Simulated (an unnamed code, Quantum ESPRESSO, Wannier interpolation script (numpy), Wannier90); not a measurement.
# GaFe3: intrinsic Hall effects, part 4 of 4

Aim: the intrinsic anomalous Hall and Nernst conductivities of GaFe3, and how far they are converged.

Quantum ESPRESSO and Wannier90; PBE, plane waves, spinors with spin–orbit coupling; Wannier interpolation.

So far. Step 9 (Berry-phase sums): On the meshes from coarse to fine the spin Hall component z:xy at 300 K reads -422, -424 and -423 (hbar/e) S/cm. The last step changes it by under 1 %, so at the Fermi energy the sum has settled for this model.

## Step 10: Spin Hall conductivity by postw90

Level of this step: PBE plane-wave DFT on spinors with spin-orbit coupling, PseudoDojo norm-conserving fully relativistic potentials; Wannier interpolation, rigid bands, intrinsic parts; majority spin along the axis (Wannier90).

postw90 gives one component by its own formula, as a check of size and sign.

Contents of w.win:

```
(the same file with)
berry = true
berry_task = shc
shc_method = qiao
berry_kmesh = 20 20 20
shc_alpha = 1
shc_beta = 2
shc_gamma = 3
kubo_adpt_smr = false
kubo_smr_fixed_en_width = 0.05
fermi_energy_min = 16.6816
fermi_energy_max = 18.6816
fermi_energy_step = 0.1
```

Started as:

```bash
$ OMP_NUM_THREADS=1 mpirun -n 8 postw90.x w > shc.out
```

Log:

```text
[excerpt: banners, tables of k-points and intermediate centres left out]
                                    SYSTEM
                                    ------
                              Lattice Vectors (Ang)
                    a_1     0.000000   2.891594   2.891594
                    a_2     2.891594   0.000000   2.891594
                    a_3     2.891594   2.891594   0.000000
                   Unit Cell Volume:      48.35506  (Ang^3)
                        Reciprocal-Space Vectors (Ang^-1)
                    b_1    -1.086457   1.086457   1.086457
                    b_2     1.086457  -1.086457   1.086457
                    b_3     1.086457   1.086457  -1.086457
 *----------------------------------------------------------------------------*
 |   Site       Fractional Coordinate          Cartesian Coordinate (Ang)     |
 +----------------------------------------------------------------------------+
 | ga   1   0.00000   0.00000   0.00000   |    0.00000   0.00000   0.00000    |
 | fe   1   0.50000   0.50000   0.50000   |    2.89159   2.89159   2.89159    |
 | fe   2   0.75000   0.75000   0.75000   |    4.33739   4.33739   4.33739    |
 | fe   3   0.25000   0.25000   0.25000   |    1.44580   1.44580   1.44580    |
 *----------------------------------------------------------------------------*
 *-------------------------------- POSTW90 -----------------------------------*
 |  Number of Wannier Functions               :                62             |
 |  Number of electrons per state             :                 1             |
 |  Scissor shift applied to conduction bands :             0.000             |
 |  Number of valence bands                   :       not defined             |
 |  Fermi energy     :      21 steps from   16.682 to   18.682 eV             |
[... cut ...]
 | Completeness relation is fully satisfied [Eq. (B1), PRB 56, 12847 (1997)]  |
 +----------------------------------------------------------------------------+
 |                  b_k Vectors (Ang^-1) and Weights (Ang^2)                  |
 |                  ----------------------------------------                  |
 |            No.         b_k(x)      b_k(y)      b_k(z)        w_b           |
 |            ---        --------------------------------     --------        |
 +----------------------------------------------------------------------------+
 |                           b_k Directions (Ang^-1)                          |
 |                           -----------------------                          |
 |            No.           x           y           z                         |
 |            ---        --------------------------------                     |
 +----------------------------------------------------------------------------+
 Reading restart information from file w.chk :
 written on   at 02:01:38 ... done
 Reading overlaps from w.mmn in get_AA_R
 Computed and read Wannier centres different. This can happen for guiding_centres=T
 Reading spin matrices from w.spn in get_SS_R : Created
 Reading spin matrices from w.spn in get_SHC_R : Created
 Reading overlaps from w.mmn in get_SHC_R
 Properties calculated in module  b e r r y
   * Spin Hall Conductivity
     Qiao's SHC (Phys.Rev.B 98.214402)
     Fermi energy scan
 Calculation started
 Interpolation grid: 20 20 20
 Using fixed smearing
       fixed smearing width    0.050 eV
 Output data files related to Spin Hall conductivity:
   * w-shc-fermiscan.dat
 All done: postw90 exiting
```

The job ended (8 MPI ranks of Arm Neoverse V1, shared host).

T = 0 K, mesh [20, 20, 20]. Table of spin Hall conductivity, z:xy by shift of the Fermi energy, zero at the Fermi energy typed for the model:

```
shift of the Fermi energy (eV)  spin Hall conductivity, z:xy ((hbar/e) S/cm)
                        -1.000                                           124
                        -0.900                                           175
                        -0.800                                          22.1
                        -0.700                                           494
                        -0.600                                           149
                        -0.500                                         -38.3
                        -0.400                                          -163
                        -0.300                                          -149
                        -0.200                                         -81.1
                        -0.100                                          -201
                         0.000                                          -437
                         0.100                                          -150
                         0.200                                         -87.2
                         0.300                                         -70.9
                         0.400                                         -22.3
                         0.500                                           2.9
                         0.600                                          42.7
                         0.700                                          69.7
                         0.800                                          29.3
                         0.900                                          16.5
                         1.000                                          16.1
```

The scan is centred on the Fermi energy typed for the model. At zero temperature and on this coarse mesh it is a rough check: at zero shift it gives -437, and the dense sum at 300 K gave -423 for this component, at a Fermi energy moved by -35 meV. The two also damp close pairs of states differently (0.05 and 0.02 eV), which matters where spin–orbit splittings are that small.

## Step 11: By hand

The volume an atom is 12.09 Å³, and its cube root, d = 2.30 Å, serves as a length scale. One conductance quantum over that length gives (e²/h)/d = 3.874×10⁻⁵ S / 2.30×10⁻⁸ cm = 1684 S/cm. The computed -1148 S/cm is -0.68 of that. For a sample with a resistivity of 50 μΩ cm (σ = 2×10⁴ S/cm, a value assumed for the example) the Hall angle would be -1148/20000 = -5.7 %.

## Step 12: Outcome

```yaml
state: ferromagnetic
anomalous_hall_conductivity_at_300_k_yz_zx_xy: 0, 0, -1148 S/cm
anomalous_nernst_conductivity_at_300_k: 0, 0, 1.1 A/(m K), in doubt
spin_hall_conductivity_z_xy_spin_current_field_at_300_k: -423 (hbar/e) S/cm
wannier_functions: 62, miss along the path 11 meV r.m.s. near the Fermi energy
```

What this shows: At 300 K the intrinsic Hall conductivity along the spin axis is -1148 S/cm. The spin Hall conductivity z:xy is -423 (hbar/e) S/cm, a sizeable value. In doubt: the Nernst value (not converged in the mesh). A shift of the Fermi energy by ±0.1 eV moves the largest component between -1148 and -546 S/cm, so doping, disorder or another functional can change it much. The curvature is concentrated in small spots (up to 1235 Å² on the map), which is why the sums need dense meshes. In the results only the spin Hall component with the spin along the moments is given; where spin–orbit splittings are small, it also hangs on the damping of close pairs (0.02 eV here). Only the intrinsic part is computed; wherever there are carriers, scattering adds side-jump and skew parts of either sign. The typed magnetic state was kept.

Computed beside measured (sizes) at 200 K:

```
run  computed (A/(m K))  measured  ratio
PBE                0.81       5.2   0.16
```

How well it matches: The last run gives 0.16 of the measured value, a clear miss. The computed Nernst values are in doubt, as told above, and sizes hide their signs. Measured values hold side-jump and skew-scattering parts, disorder and temperature, and differ between samples; the intrinsic part is sensitive to where the functional puts states near the Fermi energy.

[Logs and program files are shortened in this print: banners, set-up blocks, solver, clock and traceback lines can be left out without a mark of their own.]

[Logs are printed without paths, hosts, clocks, repeated set-up lines and the standing remarks that a program may print on its own settings, such as how far it seeks lower states.]

[Hosts, paths, dates, database ids (printed as entryN), source tags and the programs' standing remarks are cut or masked in the printed files.]

[Where a cell is said to come from a database of computed structures, the database is the Materials Project.]

[Lattice constants of own cells that a recipe calls measured were typed without a cited source.]

[This study's Quantum ESPRESSO runs used version 7.5.]
